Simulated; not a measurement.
Computed results, one entry a study.

```json
{"subject": "ZnNi (Pm-3m): from the cell to its phonons", "lattice_ang": [[2.8412, -0.0, -0.0], [-0.0, 2.8412, -0.0], [0.0, -0.0, 2.8412]], "atoms": [["Zn", 0.5, 0.5, 0.5], ["Ni", 0.0, 1.0, 1.0]], "method": "DFT PBEsol, scalar-relativistic, plane waves, PAW; PAW set soft_1", "program": "unnamed code", "settings_of_one_run": "cutoff 420 eV, 16×16×16 k-mesh, 4×4×4 q-mesh, Methfessel-Paxton occupations, smearing width 0.2 eV, PAW set soft 1", "cost": "5 runs, 7 min in all on 4 threads of Arm Neoverse V2, shared host (the runs of this entry)", "notes": "The database entry behind the starting cell is an old determination (1936). This run has no spin polarisation, although Ni can carry a moment. The program’s warnings: eigensolver not converged. With no gap, or one that is small against the smearing, the frequencies hang on the k mesh and the smearing, most of all near Kohn anomalies. The phonon runs are without spin polarisation, although Ni often carries a moment. The PAW files were made for PBE and serve the other functionals too. A phonon run warned that its eigensolver left some bands unconverged in a pass. These are harmonic frequencies at zero temperature: anharmonic shifts, linewidths and thermal expansion are left out.", "results": {"space_group_after_relaxation_within_0p01_a": "Pm-3m", "volume_per_atom": "11.5 Å³", "electronic_character": "no gap on this mesh", "highest_optical_mode_at_the_zone_centre_no_lo_to_term": "252 cm⁻¹", "lowest_optical_zone_centre_mode": "252 cm⁻¹", "lowest_mode_on_the_q_mesh_acoustic_modes_at_gamma_apart": "47.9 cm⁻¹", "highest_frequency_on_the_path_or_at_a_solved_wavevector": "276 cm⁻¹", "zero_point_energy_per_atom": "33.8 meV", "heat_capacity_at_300_k": "23.3 J/(mol atoms K)", "vibrational_entropy_at_300_k": "31.0 J/(mol atoms K)", "debye_temperature_second_moment": "356 K", "imaginary_modes_on_the_4x4x4_q_mesh": "none"}}
```

[Logs are printed without paths, hosts, clocks, repeated set-up lines and the standing remarks that a program may print on its own settings, such as how far it seeks lower states.]

[Hosts, paths, dates, database ids (printed as entryN), source tags and the programs' standing remarks are cut or masked in the printed files.]
